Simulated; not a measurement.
# V_F in LiF (Fm-3m), charge −1

How does the lattice of LiF (Fm-3m) respond to V_F at charge −1, and which states lie at the filling edge? The model is a cell of 64 host atoms with 1 F taken out.

Calculated with an electronic-structure code; plane-wave PAW DFT, PBEsol; relaxation and single points of a defect supercell at fixed charge in a uniform background.

### Step 1. Set-up

The cell holds 63 atoms: 32 Li and 31 F. Cell: a = 8.013 Å, b = 8.013 Å, c = 8.013 Å, α = 90.0°, β = 90.0°, γ = 90.0°. It derives from LiF (space group Fm-3m). Nearest the centre at fractional (0.250, 0.500, 0.500): Li12 at 2.00 Å, Li27 at 2.00 Å, Li28 at 2.00 Å, Li19 at 2.00 Å, Li25 at 2.00 Å, Li56 at 2.00 Å, F14 at 2.83 Å, F8 at 2.83 Å. The cell carries charge −1.

Screening for the image-charge correction: ε∞ = 2.09, ε0 = 9.46, from a response run on this crystal (DFPT, PBEsol) at that run's own cell.

The cell's shortest repeat is 8.0 Å.

### Step 2. Relaxation, PBEsol

Each atom starts 0.05 Å or so off its site in a random direction: a symmetric start keeps its symmetry, and would miss off-centre moves and Jahn–Teller distortions. Forces are taken at one point at (¼, ¼, ¼). The cell holds 1 electron more than the neutral one, with a uniform background that keeps it neutral on the whole.

File qm1.relax/input.yaml:

```yaml
crystal:
  lattice:
    - [8.0131754, 0.0, 0.0]
    - [0.0, 8.0131754, 0.0]
    - [0.0, 0.0, 8.0131754]
  atoms:
    - { symbol: Li, position: [0.0, 0.0, 0.0] }
    - { symbol: Li, position: [0.0, 0.25, 0.25] }
    - { symbol: Li, position: [0.25, 0.0, 0.25] }
    - { symbol: Li, position: [0.25, 0.25, 0.0] }
    - { symbol: F, position: [0.0, 0.0, 0.25] }
    - { symbol: F, position: [0.0, 0.25, 0.0] }
    - { symbol: F, position: [0.25, 0.0, 0.0] }
    - { symbol: F, position: [0.25, 0.25, 0.25] }
    - { symbol: Li, position: [0.0, 0.0, 0.5] }
    - { symbol: Li, position: [0.0, 0.25, 0.75] }
    - { symbol: Li, position: [0.25, 0.0, 0.75] }
    - { symbol: Li, position: [0.25, 0.25, 0.5] }
    - { symbol: F, position: [0.0, 0.0, 0.75] }
    - { symbol: F, position: [0.0, 0.25, 0.5] }
    - { symbol: F, position: [0.25, 0.0, 0.5] }
    - { symbol: F, position: [0.25, 0.25, 0.75] }
    - { symbol: Li, position: [0.0, 0.5, 0.0] }
    - { symbol: Li, position: [0.0, 0.75, 0.25] }
    - { symbol: Li, position: [0.25, 0.5, 0.25] }
    - { symbol: Li, position: [0.25, 0.75, 0.0] }
    - { symbol: F, position: [0.0, 0.5, 0.25] }
    - { symbol: F, position: [0.0, 0.75, 0.0] }
    - { symbol: F, position: [0.25, 0.5, 0.0] }
    - { symbol: F, position: [0.25, 0.75, 0.25] }
    - { symbol: Li, position: [0.0, 0.5, 0.5] }
    - { symbol: Li, position: [0.0, 0.75, 0.75] }
    - { symbol: Li, position: [0.25, 0.5, 0.75] }
    - { symbol: Li, position: [0.25, 0.75, 0.5] }
    - { symbol: F, position: [0.0, 0.5, 0.75] }
    - { symbol: F, position: [0.0, 0.75, 0.5] }
    - { symbol: F, position: [0.25, 0.75, 0.75] }
    - { symbol: Li, position: [0.5, 0.0, 0.0] }
    - { symbol: Li, position: [0.5, 0.25, 0.25] }
    - { symbol: Li, position: [0.75, 0.0, 0.25] }
    - { symbol: Li, position: [0.75, 0.25, 0.0] }
    - { symbol: F, position: [0.5, 0.0, 0.25] }
    - { symbol: F, position: [0.5, 0.25, 0.0] }
    - { symbol: F, position: [0.75, 0.0, 0.0] }
    - { symbol: F, position: [0.75, 0.25, 0.25] }
    - { symbol: Li, position: [0.5, 0.0, 0.5] }
    - { symbol: Li, position: [0.5, 0.25, 0.75] }
    - { symbol: Li, position: [0.75, 0.0, 0.75] }
    - { symbol: Li, position: [0.75, 0.25, 0.5] }
    - { symbol: F, position: [0.5, 0.0, 0.75] }
    - { symbol: F, position: [0.5, 0.25, 0.5] }
    - { symbol: F, position: [0.75, 0.0, 0.5] }
    - { symbol: F, position: [0.75, 0.25, 0.75] }
    - { symbol: Li, position: [0.5, 0.5, 0.0] }
    - { symbol: Li, position: [0.5, 0.75, 0.25] }
    - { symbol: Li, position: [0.75, 0.5, 0.25] }
    - { symbol: Li, position: [0.75, 0.75, 0.0] }
    - { symbol: F, position: [0.5, 0.5, 0.25] }
    - { symbol: F, position: [0.5, 0.75, 0.0] }
    - { symbol: F, position: [0.75, 0.5, 0.0] }
    - { symbol: F, position: [0.75, 0.75, 0.25] }
    - { symbol: Li, position: [0.5, 0.5, 0.5] }
    - { symbol: Li, position: [0.5, 0.75, 0.75] }
    - { symbol: Li, position: [0.75, 0.5, 0.75] }
    - { symbol: Li, position: [0.75, 0.75, 0.5] }
    - { symbol: F, position: [0.5, 0.5, 0.75] }
    - { symbol: F, position: [0.5, 0.75, 0.5] }
    - { symbol: F, position: [0.75, 0.5, 0.5] }
    - { symbol: F, position: [0.75, 0.75, 0.75] }
  host:
    repeats: [2, 2, 2]
    atoms:
      - { symbol: Li, position: [0.0, 0.0, 0.0] }
      - { symbol: Li, position: [0.0, 0.5, 0.5] }
      # ... 6 more atoms of the perfect host
total_charge: -1
basis:
  ecutwfc: 420
  xc_grid: 2
hamiltonian:
  xc: pbesol
  pseudopotentials: { kind: paw, paw: { folder: soft_1 }, xc_functional: pbe }
kpoints:
  mp_grid: { grid: [1, 1, 1], shift: [0.25, 0.25, 0.25] }
scf:
  occupations: { method: fixed }
  max_iter: 60
output:
  forces: true
  charged_corrections:
    epsilon: 2.09
    static_epsilon: 9.46
    defect_position: [0.25, 0.5, 0.5]
relax:
  f_tol: 0.02
  max_steps: 80
  random_displacement: { amplitude: 0.05, seed: 1544 }
checkpoint:
  write: "../qm1.relax.run"
  compress: false
  write_wavefunctions: true
  write_every: 100000
```

Launch:

```sh
$ dft run input.yaml --threads 4 --pin off --max-ram 7536MiB --backend cpu --events-out ev --progress --plain --runs-dir out
```

Numbers of over 12 decimals in the logs are rounded to 6 here.

What it wrote:

```text
[... repeated set-up lines and file paths are left out, and long positions are rounded to six places ...]
Engine: dft, x86_64-unknown-linux-gnu
Pseudopotentials: kind: paw
Pseudopotential: Li, paw, valence charge 3, recommended cutoff 420 eV (normal), soft_1/Li.paw
Pseudopotential: F, paw, valence charge 7, recommended cutoff 420 eV (normal), soft_1/F.paw
Functional definition: PBEsol
  exchange = pbesol_x
  correlation = pbesol_c
Crystal: 63 atoms, lattice volume = 514.534 Å³
Basis set: ecut = 420 eV, 10059 PW (Γ), exchange–correlation on 108×108×108 points (8 copies of the dense FFT grid, shifted against one another)
Bands: 220, of which v1, the nominal top of the filled ones, is band 157 counted from 1 (156 counted from 0)
Symmetry: 1 space group operations
k-points: 1
Non-local potential: Li, projectors of the file, l = 0: 3, l = 1: 2, l = 2: 1
Non-local potential: F, projectors of the file, l = 0: 2, l = 1: 2, l = 2: 1
PAW form: soft (Blöchl's): semilocal exchange-correlation on the pseudo side does not see the compensation charge
PAW frozen core: F, regenerated for the run's functional, and the local potential with it (the file was generated under x = pbe(κ = 0.804, μ = 0.219515), c = pbe(β = 0.066725))
PAW one-centre angular grid: Li, 110 points (default); XC on 64 Gauss nodes
PAW one-centre angular grid: F, 110 points (default); XC on 64 Gauss nodes
Initial density: superposition of atomic densities (chi_scale 0.1, normalization cell, long waves kept (reshape's long-wave potential 0.37 eV rms))
Initial wavefunctions: pseudopotential atomic-orbital guess
Functional: x = pbesol(κ = 0.804, μ = 0.123457), c = pbesol(β = 0.046)
SCF iter   1: F=—  HF=-31398.375359 eV  |F-HF|=—  |Δ(HF+E_count)|=         —  Δρ=7.20e-2  dr2=2.17e1  ethr=3.10e-3  ⟨swp⟩=4.0  Hψ=723  notcnv=0  defer=60
preconditioner: auto → Resta (q_TF=auto, 2.513 Å⁻¹)  ε∞=2.8  [insulator: Δε(μ)=4.199 eV  Ē_g=19.487 eV  n_scr=146 (ndim 8)  ℏωp=25.9 eV  f_vac=0.000  ε∞_Penn≈2.8]
SCF iter   2: F=—  HF=-31396.435485 eV  |F-HF|=—  |Δ(HF+E_count)|=    1.94e0  Δρ=3.52e-2  dr2=5.13e0  ethr=3.10e-3  ⟨swp⟩=2.0  Hψ=330  notcnv=0  defer=55
SCF iter   3: F=—  HF=-31396.485185 eV  |F-HF|=—  |Δ(HF+E_count)|=   4.97e-2  Δρ=1.44e-2  dr2=1.08e0  ethr=1.63e-3  ⟨swp⟩=3.0  Hψ=328  notcnv=0  defer=57
SCF iter   4: F=—  HF=-31396.393214 eV  |F-HF|=—  |Δ(HF+E_count)|=   9.20e-2  Δρ=2.22e-3  dr2=1.48e-2  ethr=3.44e-4  ⟨swp⟩=3.0  Hψ=364  notcnv=0  defer=59
SCF iter   5: F=—  HF=-31396.404793 eV  |F-HF|=—  |Δ(HF+E_count)|=   1.16e-2  Δρ=7.82e-4  dr2=3.06e-3  ethr=4.73e-6  ⟨swp⟩=2.0  Hψ=324  notcnv=0  defer=61
SCF iter   6: F=—  HF=-31396.405380 eV  |F-HF|=—  |Δ(HF+E_count)|=   5.87e-4  Δρ=3.33e-4  dr2=4.19e-4  ethr=9.74e-7  ⟨swp⟩=2.0  Hψ=292  notcnv=0  defer=61
SCF iter   7: F=—  HF=-31396.405304 eV  |F-HF|=—  |Δ(HF+E_count)|=   7.64e-5  Δρ=7.88e-5  dr2=3.37e-5  ethr=1.34e-7  ⟨swp⟩=2.0  Hψ=289  notcnv=0  defer=61
SCF iter   8: F=-31396.405312 eV  HF=-31396.405313 eV  |F-HF|=2.89e-7  |Δ(HF+E_count)|=   8.60e-6  Δρ=1.52e-5  dr2=1.08e-6  ethr=3.18e-9  ⟨swp⟩=4.0  Hψ=539  notcnv=0
SCF 1 converged in 8 iterations: F = -31396.405312 eV  dr2 = 1.08e-6
  greatest PAW one-centre occupation: 1.000 electrons in one spin orbital (limit 2), on the Li atom at site 18 (counted from 0), in its partial waves of l = 0
relax step   1: F+E_penalty+E_count = -31396.40531231 eV  Δ(F+E_penalty+E_count) = +0.000e0 eV  max|allowed force component| = 9.395e-1 eV/Å  Δτ_max = 0.0000 Å  (8 SCF iters, dr2 threshold 1.00e-5 eV, accepted)
[... the SCF cycles and remarks between the steps are left out from here to the last step ...]
relax step   2: F+E_penalty+E_count = -31397.00045523 eV  Δ(F+E_penalty+E_count) = -5.951e-1 eV  max|allowed force component| = 5.679e-1 eV/Å  Δτ_max = 0.0785 Å  (5 SCF iters, dr2 threshold 5.52e-5 eV, accepted)
relax step   3: F+E_penalty+E_count = -31397.30600195 eV  Δ(F+E_penalty+E_count) = -3.055e-1 eV  max|allowed force component| = 7.878e-2 eV/Å  Δτ_max = 0.0844 Å  (6 SCF iters, dr2 threshold 2.02e-5 eV, accepted)
SCF iter   1: F=—  HF=-31397.311709 eV  |F-HF|=—  |Δ(HF+E_count)|=         —  Δρ=1.15e-3  dr2=1.90e-3  ethr=8.19e-6  ⟨swp⟩=5.0  Hψ=430  notcnv=0  defer=61
SCF iter   2: F=—  HF=-31397.312075 eV  |F-HF|=—  |Δ(HF+E_count)|=   3.66e-4  Δρ=6.02e-4  dr2=6.16e-4  ethr=6.04e-7  ⟨swp⟩=1.0  Hψ=228  notcnv=0  defer=60
SCF iter   3: F=—  HF=-31397.312204 eV  |F-HF|=—  |Δ(HF+E_count)|=   1.29e-4  Δρ=1.06e-4  dr2=3.92e-5  ethr=1.96e-7  ⟨swp⟩=2.0  Hψ=295  notcnv=0  defer=55
SCF iter   4: F=—  HF=-31397.313038 eV  |F-HF|=—  |Δ(HF+E_count)|=   8.33e-4  Δρ=3.88e-5  dr2=4.86e-6  ethr=1.25e-8  ⟨swp⟩=2.0  Hψ=324  notcnv=0  defer=61
SCF iter   5: F=—  HF=-31397.313039 eV  |F-HF|=—  |Δ(HF+E_count)|=   1.84e-6  Δρ=2.46e-5  dr2=1.69e-6  ethr=1.55e-9  ⟨swp⟩=2.0  Hψ=320  notcnv=0  defer=61
SCF iter   6: F=-31397.313039 eV  HF=-31397.313039 eV  |F-HF|=8.48e-9  |Δ(HF+E_count)|=   4.14e-7  Δρ=4.11e-6  dr2=6.09e-8  ethr=3.18e-11  ⟨swp⟩=2.0  Hψ=669  notcnv=0
SCF 4 converged in 6 iterations: F = -31397.313039 eV  dr2 = 6.09e-8
relax step   4: F+E_penalty+E_count = -31397.31303909 eV  Δ(F+E_penalty+E_count) = -7.037e-3 eV  max|allowed force component| = 8.316e-3 eV/Å  Δτ_max = 0.0143 Å  (6 SCF iters, accepted)
NSCF: frozen V_eff on 1 k-points
the band table was solved once a step of the walk had ended and its energy, with any forces and stress, was formed, with the checks that follow a solve (1031 applications of the Hamiltonian). They found nothing against the state; [...]
SCF converged after 6 iterations
Free energy (F): -31397.313039 eV
Harris-Foulkes:  -31397.313039 eV  (|F-HF|=8.48e-9)
Internal energy: -31397.313039 eV  (E = F + TS)
E sigma→0 (E₀):  -31397.313039 eV
Fermi energy:    7.764819 eV
--- Per-component energies (eV) ---
  E_band       = -3735.987286
  E_kinetic    = 6715.586400
  E_local      = -20820.382094  (includes V_loc(G=0)·N_el)
  E_nonlocal   = 2095.607493
  E_hartree    = 7260.786133
  E_xc         = -2677.968615
  E_vxc        = -3459.861385  (∫ρ·V_xc dr)
  E_paw        = -6872.107809  (= ΣΔE_a)
  E_vpaw       = -2788.538914  (= ΣTr[D̂ρ^β])
  E_aug_tail   = 0.030462  (compensation charges beyond the density's cutoff)
  E_ewald      = -17100.180732
  E_core_change = 1.315723  (= ΣΔE_core)
  E_smearing   = -0.000000  (= −TS)
  E_closure    = -0.000000  (closes the sum)
  E_deformation_potential = -15.607207  (in the stress; not in F)
  Σ components = -31397.313039   (vs F -31397.313039, Δ=0.00e0)
--- Forces (eV/Å), atoms counted from 1 ---
  atom   1  Li    -0.00034160    -0.00016440     0.00071592
  atom   2  Li    -0.00269171    -0.00146800    -0.00072247
  [... 5 atoms left out ...]
  atom   8  F     -0.00058537     0.00426940     0.00439767
  [... 3 atoms left out ...]
  atom  12  Li    -0.00126063     0.00831674     0.00004179
  [... 1 atom left out ...]
  atom  14  F      0.00336906     0.00304251     0.00145532
  [... 4 atoms left out ...]
  atom  19  Li    -0.00088422    -0.00039650     0.00665119
  [... 4 atoms left out ...]
  atom  24  F     -0.00019624    -0.00365357     0.00547015
  atom  25  Li     0.00778991     0.00136966    -0.00061985
  [... 1 atom left out ...]
  atom  27  Li     0.00112129    -0.00002399    -0.00727883
  atom  28  Li     0.00053008    -0.00795570    -0.00170068
  [... 2 atoms left out ...]
  atom  31  F      0.00043164    -0.00426215    -0.00452820
  [... 24 atoms left out ...]
  atom  56  Li    -0.00699826    -0.00003968    -0.00085761
  [... 7 atoms left out ...]
  max |Σ_I F_I| component: 4.98e-5 eV/Å
--- Charged-cell corrections in eV (Makov–Payne, q = -1.000 e, ε = 9.460) ---
  F (periodic)     = -31397.313039  (uncorrected; the corrections below are reported, never added to it)
  E_corr1          = +0.269483  (monopole, q²α_M/2εL)
  F Makov-Payne    = -31397.043556  (F + E_corr1; no measured alignment; for a localised charge, not one spread in a band: unchecked)
  no potential alignment in this run, which stands beside a crystal: run the host's input off dft write-host-input, and read the two finished runs by dft place-levels (neither reads a slab, a wire or a sheet, whose cell leaves a vacuum)
--- Band table (eV) ---
  k-point 0: bands = ["-39.4715", "-39.4472", "-39.4471", "-39.4470", [... 212 left out ...] "18.1560", "18.5592", "18.5874", "18.5884"]
--- Relaxed structure (4 steps of the walk, 4 accepted, 0 SCFs on fresh bases) ---
  F+E_penalty+E_count = -31397.31303909 eV   max|allowed force component| = 8.316e-3 eV/Å
  atoms:
    - { symbol: Li, position: [0.000909, 0.000248, 0.000114] }
    - { symbol: Li, position: [0.001708, 0.251680, 0.251499] }
    [... 5 atoms left out ...]
    - { symbol: F, position: [0.250174, 0.242802, 0.242712] }
    [... 3 atoms left out ...]
    - { symbol: Li, position: [0.250199, 0.258971, 0.500028] }
    [... 1 atom left out ...]
    - { symbol: F, position: [-0.007172, 0.242851, 0.500002] }
    [... 4 atoms left out ...]
    - { symbol: Li, position: [0.250174, 0.500203, 0.259021] }
    [... 4 atoms left out ...]
    - { symbol: F, position: [0.250248, 0.757684, 0.242639] }
    - { symbol: Li, position: [0.009043, 0.499978, 0.500039] }
    [... 1 atom left out ...]
    - { symbol: Li, position: [0.250275, 0.500298, 0.741352] }
    - { symbol: Li, position: [0.250257, 0.741478, 0.500357] }
    [... 2 atoms left out ...]
    - { symbol: F, position: [0.250333, 0.757702, 0.757579] }
    [... 24 atoms left out ...]
    - { symbol: Li, position: [0.491425, 0.500365, 0.500338] }
    [... 7 atoms left out ...]
```

Wall time 19 s (4 threads of AMD EPYC 7B13 (Zen 3), shared host); peak memory 0.97 GiB.

Step by step:

```
step  energy less that of the first step (eV)  largest force component (eV/Å)
   1                                   0.0000                          0.9395
   2                                  -0.5951                          0.5679
   3                                  -0.9007                          0.0788
   4                                  -0.9077                          0.0083
```

The atoms that moved most (Å, from the sites as typed, ahead of the random displacement, the mean shift of all atoms taken out):

```
atom      dx      dy      dz  length
 F45   0.060  -0.060   0.000   0.085
 F24   0.000   0.060  -0.060   0.085
 F30  -0.060   0.060   0.000   0.085
 F16   0.000  -0.060   0.060   0.085
 F60   0.060   0.001   0.060   0.085
 F29  -0.060   0.000   0.060   0.085
 F52   0.060   0.000  -0.060   0.084
 F61   0.060   0.060   0.001   0.084
```

The largest force component ends at 0.0083 eV/Å, within the tolerance of 0.02 eV/Å. The energy fell by 0.91 eV, counted from the randomly displaced start.

The atoms nearest to the centre after the run:

```
atom  distance (Å)
Li25         1.931
Li19         1.931
Li12         1.931
Li27         1.934
Li56         1.935
Li28         1.935
 F14         2.914
 F21         2.915
  F8         2.915
 F29         2.917
 F16         2.917
 F30         2.918
 F52         2.918
 F45         2.918
 F24         2.918
 F31         2.920
```

[end of part 1 of 2]

[Logs are printed without paths, hosts, clocks, repeated set-up lines and the standing remarks that a program may print on its own settings, such as how far it seeks lower states.]

[Hosts, paths, dates, database ids (printed as entryN), source tags and the programs' standing remarks are cut or masked in the printed files.]

[A defect's name tells the site on which it was built; relaxed atoms can leave that site.]

[For some hosts the program warned that the k-mesh of the response run may be too coarse for force constants and the static dielectric constant; such warnings are not shown here.]
